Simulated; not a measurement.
# ZnS (F-43m): Cd_Zn, q = −1, part 2 of 2

How does the lattice of ZnS (F-43m) respond to Cd_Zn at charge −1, and which states lie at the filling edge? The model is a cell of 54 host atoms with 1 Zn taken out and 1 Cd put in.

Plane-wave PAW DFT, r2SCAN; relaxation and single points of a defect supercell at fixed charge in a uniform background.

So far: Set-up; Relaxation, r2SCAN.

### 3. Single point on the relaxed structure

Level of this step: plane-wave PAW DFT, r2SCAN; single point of a charged defect supercell on the structure relaxed with r2SCAN; PAW set soft_1.

Defect states can disperse in a cell of this size, so the energy is taken again at a 2×2×2 shifted mesh, on the relaxed structure. This run also reports how far each state near the gap is spread, and the spin density at the nuclei.

The sampling is now a 2×2×2 shifted mesh.

Input file qm1_M1.point/input.yaml:

```yaml
crystal:
  checkpoint: "../qm1_M1.relax.run"
  host: checkpoint
total_charge: -1
basis:
  ecutwfc: 500
  xc_grid: 2
hamiltonian:
  xc: r2scan
  pseudopotentials: { kind: paw, paw: { folder: soft_1 } }
kpoints:
  mp_grid: { grid: [2, 2, 2], shift: [0.5, 0.5, 0.5] }
magnetization:
  spin_polarized: true
  initial_magnetization: 1
  spin_locking: { lock_magnetization: hard }
scf:
  occupations: { method: fermi_dirac, width: 0.01 }
  max_iter: 80
output:
  forces: true
  eigenvalues: true
  charged_corrections:
    epsilon: 6.09
    static_epsilon: 9.21
    defect_position: [0.666667, 0.333333, 0.666667]
  eigenstates: { localisation: true }
  populations: true
  efg: {}
  band_densities: [{ bands: [v1, v1] }, { bands: [c1, c1] }]
  write_density: true
  write_potential: true
  volumetric_format: npy
checkpoint:
  read: "../qm1_M1.relax.run"
  write: "../qm1_M1.point.run"
  compress: false
  write_wavefunctions: false
  write_every: 100000
```

Run with:

```bash
$ dft run input.yaml --threads 4 --pin off --max-ram 15073MiB --backend cpu --events-out ev --progress --plain --runs-dir out
```

Numbers of over 12 decimals in the logs are rounded to 6 here.

The log of the run:

```text
[...]
crystal.checkpoint: the structure is that of <dir>, a `relax` run, at its step 5: its result, under r2scan at a charge of -1 e; 54 atoms read, 0 with a starting moment; crystal.structure_sha256 for this input is
Cd: output.efg is read without spin–orbit coupling, which moves field gradients at and beside such atoms by some per cent and up to a factor of two; PAW files take it under magnetization.noncollinear and magnetization.spin_orbit
[...]
Crystal: 54 atoms, lattice volume = 1057.178 Å³
Basis set: ecut = 500 eV, 26813 PW (Γ), exchange–correlation on 180×180×180 points (8 copies of the dense FFT grid, shifted against one another)
Bands: 302, of which v1, the nominal top of the filled ones, is band 248 counted from 1 (247 counted from 0)
Symmetry: 1 space group operations
[...]
k-points: 4 of 8 (time reversal used)
[...]
Stability of the state it starts from, as read at its close in the collinear treatment: not read, because the mixer in use, unlike msr1, does not test its closes by its own steps (another_mixer); its run was given moments
Starting moments: Σ|m| = 1 μB on 54 of 54 sites; this step starts from the density that it was given
[...]
SCF iter  11: F=-119235.789175 eV  HF=-119235.789175 eV  |F-HF|=5.88e-9  |Δ(HF+E_count)|=   6.59e-8  Δρ=8.99e-7 (↑8.99e-7 ↓8.89e-7)  dr2=2.41e-8  dr2_τ=4.10e-10  dr2_m=2.53e-10  M=1.000 μB ∫|m|=1.023 μB  ethr=2.02e-11  ⟨swp⟩=23.4  Hψ=22839  notcnv=0
SCF 1 converged in 11 iterations: F = -119235.789175 eV  dr2 = 2.41e-8
[...]
this state was not tested for a lower state beside it, because the mixer in use, unlike msr1, does not test its closes by its own steps (another_mixer; see scf.mixing.algorithm and scf.lower_state_search)
SCF converged after 11 iterations
Magnetization: 1.0000 μB (248.0000 up, 247.0000 down)
Absolute magnetization: 1.0388 μB (∫|ρ↑−ρ↓|, with the PAW one-centre terms)
[...]
Per-site moments (μB) at R_I (Å): [(0.0075171, 0.959762), (0.00752675, 0.955974), (0.00683944, 0.959779), [... 51 left out ...]
Free energy (F): -119235.789175 eV
[...]
Internal energy: -119235.782947 eV  (E = F + TS)
E sigma→0 (E₀):  -119235.786061 eV
Entropy (-TS):   -0.006227 eV (-0.115 meV/atom)
Fermi energy:    9.242978 (↑ 9.606612, ↓ 7.301118) eV
[...]
--- Forces (eV/Å), atoms counted from 1 ---
  atom   1  Zn     0.03505652     0.05445691     0.03602714
  atom   2  S     -0.02287510     0.00607137    -0.03616034
  [... 8 atoms left out ...]
  atom  11  Zn     0.04106278     0.03361334     0.03489036
  [... 10 atoms left out ...]
  atom  22  S      0.01090779     0.00257878     0.00729302
  [... 1 atom left out ...]
  atom  24  S     -0.04029098    -0.04243870    -0.06060570
  atom  25  Zn     0.00638126     0.02101096     0.05672120
  [... 2 atoms left out ...]
  atom  28  S     -0.04008412    -0.05462363    -0.04650319
  [... 6 atoms left out ...]
  atom  35  Zn     0.01558548     0.05737366     0.02297481
  [... 4 atoms left out ...]
  atom  40  S     -0.05949096    -0.04029755    -0.03960395
  [... 2 atoms left out ...]
  atom  43  Zn     0.02893431     0.03512597     0.04399144
  [... 3 atoms left out ...]
  atom  47  Cd     0.03557719     0.03229497     0.03689459
  [... 5 atoms left out ...]
  atom  53  Zn     0.03122448     0.04382238     0.02834180
  [... 1 atom left out ...]
  max |Σ_I F_I| component: 5.36e-4 eV/Å
--- PAW observables at the nuclei: V_zz in 10²¹ V/m², potentials from the cell's mean, atoms counted from 1 ---
  [... 20 lines on atoms farther from the defect left out ...]
  atom  11  Zn V_zz =    -0.667571   η = 0.7277   by run symmetry: allowed
            electrostatic potential = -3942.567905 V   contact ρ = 169879.726824 e/Å³   contact ρ_s (e/Å³): all electrons +1.009605, valence +1.019989
  [... 20 lines on atoms farther from the defect left out ...]
  atom  22  S  V_zz =    -1.057295   η = 0.0142   by run symmetry: allowed
[...]
atom  24  S  V_zz =    -1.349858   η = 0.1329   by run symmetry: allowed
[...]
atom  25  Zn V_zz =    -0.613586   η = 0.2214   by run symmetry: allowed
[...]
atom  28  S  V_zz =    -1.355852   η = 0.1208   by run symmetry: allowed
[...]
atom  35  Zn V_zz =    -0.620557   η = 0.2324   by run symmetry: allowed
[...]
atom  40  S  V_zz =    -1.351013   η = 0.1244   by run symmetry: allowed
[...]
atom  43  Zn V_zz =    -0.671499   η = 0.7473   by run symmetry: allowed
[...]
atom  47  Cd V_zz =    -1.021219   η = 0.0616   by run symmetry: allowed
[...]
atom  53  Zn V_zz =    -0.658576   η = 0.7849   by run symmetry: allowed
[...]
--- Charged-cell corrections in eV (Makov–Payne, q = -1.000 e, ε = 6.090 of the electrons, 9.210 with the ions) ---
[...]
E_corr1          = +0.335193  (monopole, q²α_M/2εL)
  F Makov-Payne    = n/a  (the rows are of the electrons' constant alone; dft place-levels tells what screens the charge)
[...]
--- Band table (eV; the first three rows and the last of 8) ---
[...]
[... further k-points left out ...]
--- Löwdin populations: 54 sites ---
  site symbol       q [e]    m [muB]
     0     Zn     10.6957     0.0209
     1      S      7.1464     0.0090
  [... 8 atoms left out ...]
    10     Zn     10.6898     0.0179
  [... 10 atoms left out ...]
    21      S      7.1460     0.0114
  [... 1 atom left out ...]
    23      S      7.1481     0.0110
    24     Zn     10.6886     0.0161
  [... 2 atoms left out ...]
    27      S      7.1482     0.0110
  [... 6 atoms left out ...]
    34     Zn     10.6887     0.0161
  [... 4 atoms left out ...]
    39      S      7.1481     0.0110
  [... 2 atoms left out ...]
    42     Zn     10.6899     0.0179
  [... 3 atoms left out ...]
    46     Cd     18.7292     0.0284
  [... 5 atoms left out ...]
    52     Zn     10.6899     0.0180
  [... 1 atom left out ...]
  spilling = 0.010873 (of n_electrons = 495.000000)
--- Band densities, each state counted as filled ---
  window                                       electrons  max residual (eV)  cut levels
  bands: [v1, v1]                    1.000000 + 1.000000             4.4e-4           0
  bands: [c1, c1]                    1.000000 + 1.000000             1.7e-4           0
```

Wall time 5.7 min (4 threads of Arm Neoverse V2, shared host); peak memory 8.3 GiB.

The column dr2 measures how far the density is from self-consistency, as an energy; F and HF (Harris–Foulkes) agree once it is small.

Under r2SCAN at a 2×2×2 shifted mesh the largest force component on this structure is 0.06 eV/Å.

From eigenstates.tsv, first k-point; energies on the run's zero. The participation number counts the atoms that a state is spread over, of 54; bands count from 0.

```
spin  band  energy (eV)  occupation  participation  largest share on  share
down   241        5.090        1.00           33.7               S24   0.06
down   242        5.218        1.00           38.4               S22   0.07
down   243        5.292        1.00           39.7               S28   0.05
down   244        5.292        1.00           39.8               S40   0.06
down   245        5.709        1.00           40.1               S28   0.05
down   246        5.710        1.00           40.1               S40   0.05
down   247        8.886        0.00           53.2              Cd47   0.03
down   248        9.631        0.00           51.9              Zn15   0.02
down   249        9.777        0.00           51.6              Cd47   0.03
down   250        9.926        0.00           47.5              Zn21   0.05
down   251        9.949        0.00           51.1              Zn41   0.03
  up   243        5.280        1.00           39.8               S28   0.05
  up   244        5.280        1.00           39.9               S40   0.06
  up   245        5.698        1.00           40.1               S28   0.05
  up   246        5.699        1.00           40.1               S40   0.05
  up   247        8.833        1.00           53.1              Cd47   0.03
  up   248        9.578        0.94           51.4              Zn15   0.03
  up   249        9.723        0.00           50.9              Cd47   0.03
  up   250        9.890        0.00           47.5              Zn21   0.05
  up   251        9.915        0.00           51.1              Zn41   0.03
  up   252        9.915        0.00           51.0              Zn45   0.03
  up   253        9.993        0.00           39.2               Zn3   0.05
```

Valence electrons by atom (Löwdin), nearest atoms first, with the excess over far atoms of the same element, which can also hold differences between inequivalent host sites (the log counts sites from 0):

```
atom  distance from the centre (Å)  electrons  excess
Cd47                          0.03     18.729       -
 S24                          2.48      7.148   0.003
 S28                          2.48      7.148   0.003
 S40                          2.49      7.148   0.003
 S22                          2.51      7.146   0.001
Zn43                          3.83     10.690  -0.004
Zn25                          3.84     10.689  -0.006
Zn53                          3.84     10.690  -0.004
```

The atoms' spheres hold 0.45 of the 1 μB, none over 0.02 μB.

Contact couplings A = (2/3) μ0 ge μB gN μN ρs / (2S h), for each element's most abundant magnetic isotope:

```
atom  isotope  distance from the centre (Å)  contact spin density (e/Å³)  A (MHz)
Cd47    111Cd                          0.03                         2.32   -326.7
Zn13     67Zn                          6.60                         1.32     54.8
 Zn7     67Zn                          6.60                         1.25     52.0
Zn49     67Zn                          6.60                         1.25     51.9
Zn17     67Zn                          6.60                         1.25     51.9
 S22      33S                          2.51                         1.01     51.3
Zn31     67Zn                          5.38                         1.24     51.3
Zn15     67Zn                          5.39                         1.24     51.3
 Zn1     67Zn                          5.39                         1.23     51.2
  S8      33S                          7.00                        0.994     50.6
```

Electrostatic potential energy in the ac plane at fractional y = 0.333, through the centre, with atoms of Zn and Cd within 0.45 Å of it. With pseudopotentials it is smooth inside the atoms' cores, unlike the true potential.

Ten even steps from '_' (-57 eV) to '@' (10 eV), each cell a mean:
```
__..==%%@@@@@@@@%%++..__::**@@@@@@@@@@%%==..__--##@@@@@@@@@@**::
++==**%%@@%%####%%%%##++++##@@@@%%##%%@@%%**++++%%@@%%%%##%%@@##
@@@@@@@@@@%%##**##%%@@@@@@@@@@@@%%####%%@@@@@@@@@@@@@@%%**##%%@@
@@@@@@@@@@@@@@%%%%%%@@@@@@@@@@@@@@@@%%@@@@@@@@@@@@@@@@@@%%##%%@@
@@@@@@@@@@@@@@@@@@@@@@@@@@@@@@@@@@@@@@@@@@@@@@@@@@@@@@@@@@@@@@@@
%%@@@@@@@@@@@@@@%%##%%@@@@@@@@@@@@@@%%####%%@@@@@@@@@@@@@@%%####
==##@@@@@@@@@@%%++--::++%%@@@@@@@@@@##**++++**%%@@@@@@@@@@##==::
__::**@@@@@@@@@@++..____==%%@@@@@@@@%%++====++**%%@@@@@@@@##--__
____==%%@@@@@@@@%%==..__::**@@@@@@@@@@##++====++##@@@@@@@@@@##::
++==**%%@@%%##%%%%%%**++++##@@@@%%%%@@@@%%******##@@@@%%%%%%@@%%
@@@@@@@@@@%%##**##@@@@@@@@@@@@@@%%####%%@@@@%%%%%%@@@@%%####%%@@
@@@@@@@@@@@@%%%%%%%%@@@@@@@@@@@@@@%%%%%%@@@@@@@@@@@@@@@@%%%%%%@@
@@@@@@@@@@@@@@@@@@@@@@@@@@@@@@@@@@@@@@@@@@@@@@@@@@@@@@@@@@@@@@@@
@@@@@@@@@@@@@@@@%%##%%@@@@@@@@@@@@@@@@%%%%%%@@@@@@@@@@@@@@@@%%%%
==##@@@@@@@@@@%%**--::++%%@@@@@@@@@@%%++----**@@@@@@@@@@@@##==::
__::**@@@@@@@@@@**..____==%%@@@@@@@@%%==____..++%%@@@@@@@@##--__
____==%%@@@@@@@@%%++..__::**@@@@@@@@@@##--____--##@@@@@@@@@@**::
++==**%%@@%%####%%%%##++++##@@@@%%##%%%%%%**==++##@@%%%%##%%@@##
@@%%@@@@@@%%##**##%%@@@@@@@@@@@@%%##**%%@@@@%%%%@@@@@@%%**##%%@@
@@@@@@@@@@@@@@%%%%%%@@@@@@@@@@@@@@%%%%%%@@@@@@@@@@@@@@@@%%##%%@@
@@@@@@@@@@@@@@@@@@@@@@@@@@@@@@@@@@@@@@@@@@@@@@@@@@@@@@@@@@@@@@@@
@@@@@@@@@@@@@@@@%%##%%@@@@@@@@@@@@@@@@%%##%%@@@@@@@@@@@@@@%%%%%%
==##@@@@@@@@@@%%++::::++%%@@@@@@@@@@%%==::--**%%@@@@@@@@@@##--::
__::##@@@@@@@@@@**..____==%%@@@@@@@@%%++____..++%%@@@@@@@@##--__
```
Columns run along a (11.4 Å; values clipped at the 3rd and 97th percentile), rows up along c (11.4 Å). Atoms in or near the plane, at fractional coordinates: Zn at (0.00, 0.00), Zn at (0.00, 0.33), Zn at (0.00, 0.67), Zn at (0.33, 0.00), Zn at (0.33, 0.33), Zn at (0.33, 0.67), Zn at (0.67, 0.00), Zn at (0.67, 0.33), Cd at (0.67, 0.67).

Valence density in the ac plane at fractional y = 0.333, through the centre, with atoms of Zn and Cd within 0.45 Å of it. It is the smooth field of the valence electrons, not physical close to the nuclei.

Values in e/Å³, 13 rows by 16 columns, each cell a mean:
```
 7  1  0  0  1  7  2  0  1  0  4  5  0  0  0  2
 0  0  0  1  1  0  0  0  1  1  0  0  0  0  1  0
 0  0  0  0  0  0  0  0  0  0  0  0  0  0  0  0
 3  0  0  0  2  4  0  0  0  2  7  2  0  0  0  4
14  1  0  0  2 16  2  0  0  1 13  9  1  0  0  5
 0  0  0  1  1  0  0  0  1  1  1  1  0  0  1  0
 0  0  0  0  0  0  0  0  0  0  0  0  0  0  0  0
 0  0  0  0  1  1  0  0  0  0  1  0  0  0  0  1
15  1  0  0  3 18  2  0  0  1 15  6  0  0  0  7
 2  1  0  1  1  2  1  0  1  1  1  2  0  1  1  1
 0  0  0  1  1  0  0  0  0  1  0  0  0  0  1  0
 0  0  0  0  0  0  0  0  0  0  0  0  0  0  0  0
 9  0  0  0  3 14  1  0  0  1 13  4  0  0  0  7
```
Columns run along a (11.4 Å), rows up along c (11.4 Å). Atoms in or near the plane, at fractional coordinates: Zn at (0.00, 0.00), Zn at (0.00, 0.33), Zn at (0.00, 0.67), Zn at (0.33, 0.00), Zn at (0.33, 0.33), Zn at (0.33, 0.67), Zn at (0.67, 0.00), Zn at (0.67, 0.33), Cd at (0.67, 0.67).

From the caveats of place-levels on the r2SCAN run of this state at a 2×2×2 shifted mesh, each cut to its opening words:

- charge −1 (1 μB): it parts from the run at its places by a charge that spreads by about 3.9 Å along one vector (1.6 Å or more is wide), by its potential at epsilon 6.09, taken [...]
- charge −1 (1 μB): a band-filling correction moves a carrier to the host's band edge, which changes its energy by -1.096 eV
- charge −1 (1 μB): its moments are held at its close (magnetization.spin_locking), by a field of 0.360 eV a Bohr magneton, and its energy and levels are of the state that this [...]
- charge −1 (1 μB): flagged: stability check not made

### 4. Outcome

| Property | Result |
| --- | --- |
| charge | −1 |
| total moment | 1.00 μB, locked in the input |
| energy gained in the first finished relaxation of this state as set up | 1.16 eV, from the randomly displaced start |
| largest displacement from the ideal sites | 0.18 Å |
| neighbours of Cd47 | S 2.48, S 2.49, S 2.50, S 2.50, Zn 3.83, Zn 3.83, Zn 3.83, Zn 3.84, Zn 3.84, Zn 3.84, Zn 3.84, Zn 3.84, Zn 3.84, Zn 3.86 Å |
| move of Cd47 off its site | 0.03 Å |
| states at the filling edge | filled in part |

**Reading.** At charge −1 the cell relaxes by 1.16 eV from its start (a figure that depends in part on that start) in its first finished relaxation; after the last one (r2SCAN) atoms stand up to 0.18 Å from the ideal sites. place-levels (r2SCAN) holds charge −1 at 1 μB, and puts (0/−1) at 2.71 eV (with band filling) above the valence top, with a gap of 2.70 eV. The energy fell by 1.163 eV from the randomly displaced start; against the sites as typed, S22 ends farthest off, by 0.18 Å, once the mean shift is taken out. Against a neutral run at the same places, place-levels reads the difference in charge as wide (3.91 Å where it is widest against the cell, wide from 1.62 Å); the carrier so read can be that of either run. Under r2SCAN at a 2×2×2 shifted mesh, some levels at the filling edge are filled in part, under a smearing of 0.01 eV. Under r2SCAN at a 2×2×2 shifted mesh, the place-levels run that reads this state adds a band-filling term of -1.10 eV, which it does where it finds carriers beyond a band edge of the host. Under r2SCAN the spin or a carrier reads as spread out; as far as it is, those hyperfine couplings shrink as the cell grows and aren't those of a centre alone. Keep in mind: r2SCAN makes the gap too small and tends to spread out bound carriers; spin–orbit coupling, which can matter with heavy atoms, is left out.

[Logs are printed without paths, hosts, clocks, repeated set-up lines and the standing remarks that a program may print on its own settings, such as how far it seeks lower states.]

[Hosts, paths, dates, database ids (printed as entryN), source tags and the programs' standing remarks are cut or masked in the printed files.]

[A defect's name tells the site on which it was built; relaxed atoms can leave that site.]

[For some hosts the program warned that the k-mesh of the response run may be too coarse for force constants and the static dielectric constant; such warnings are not shown here.]
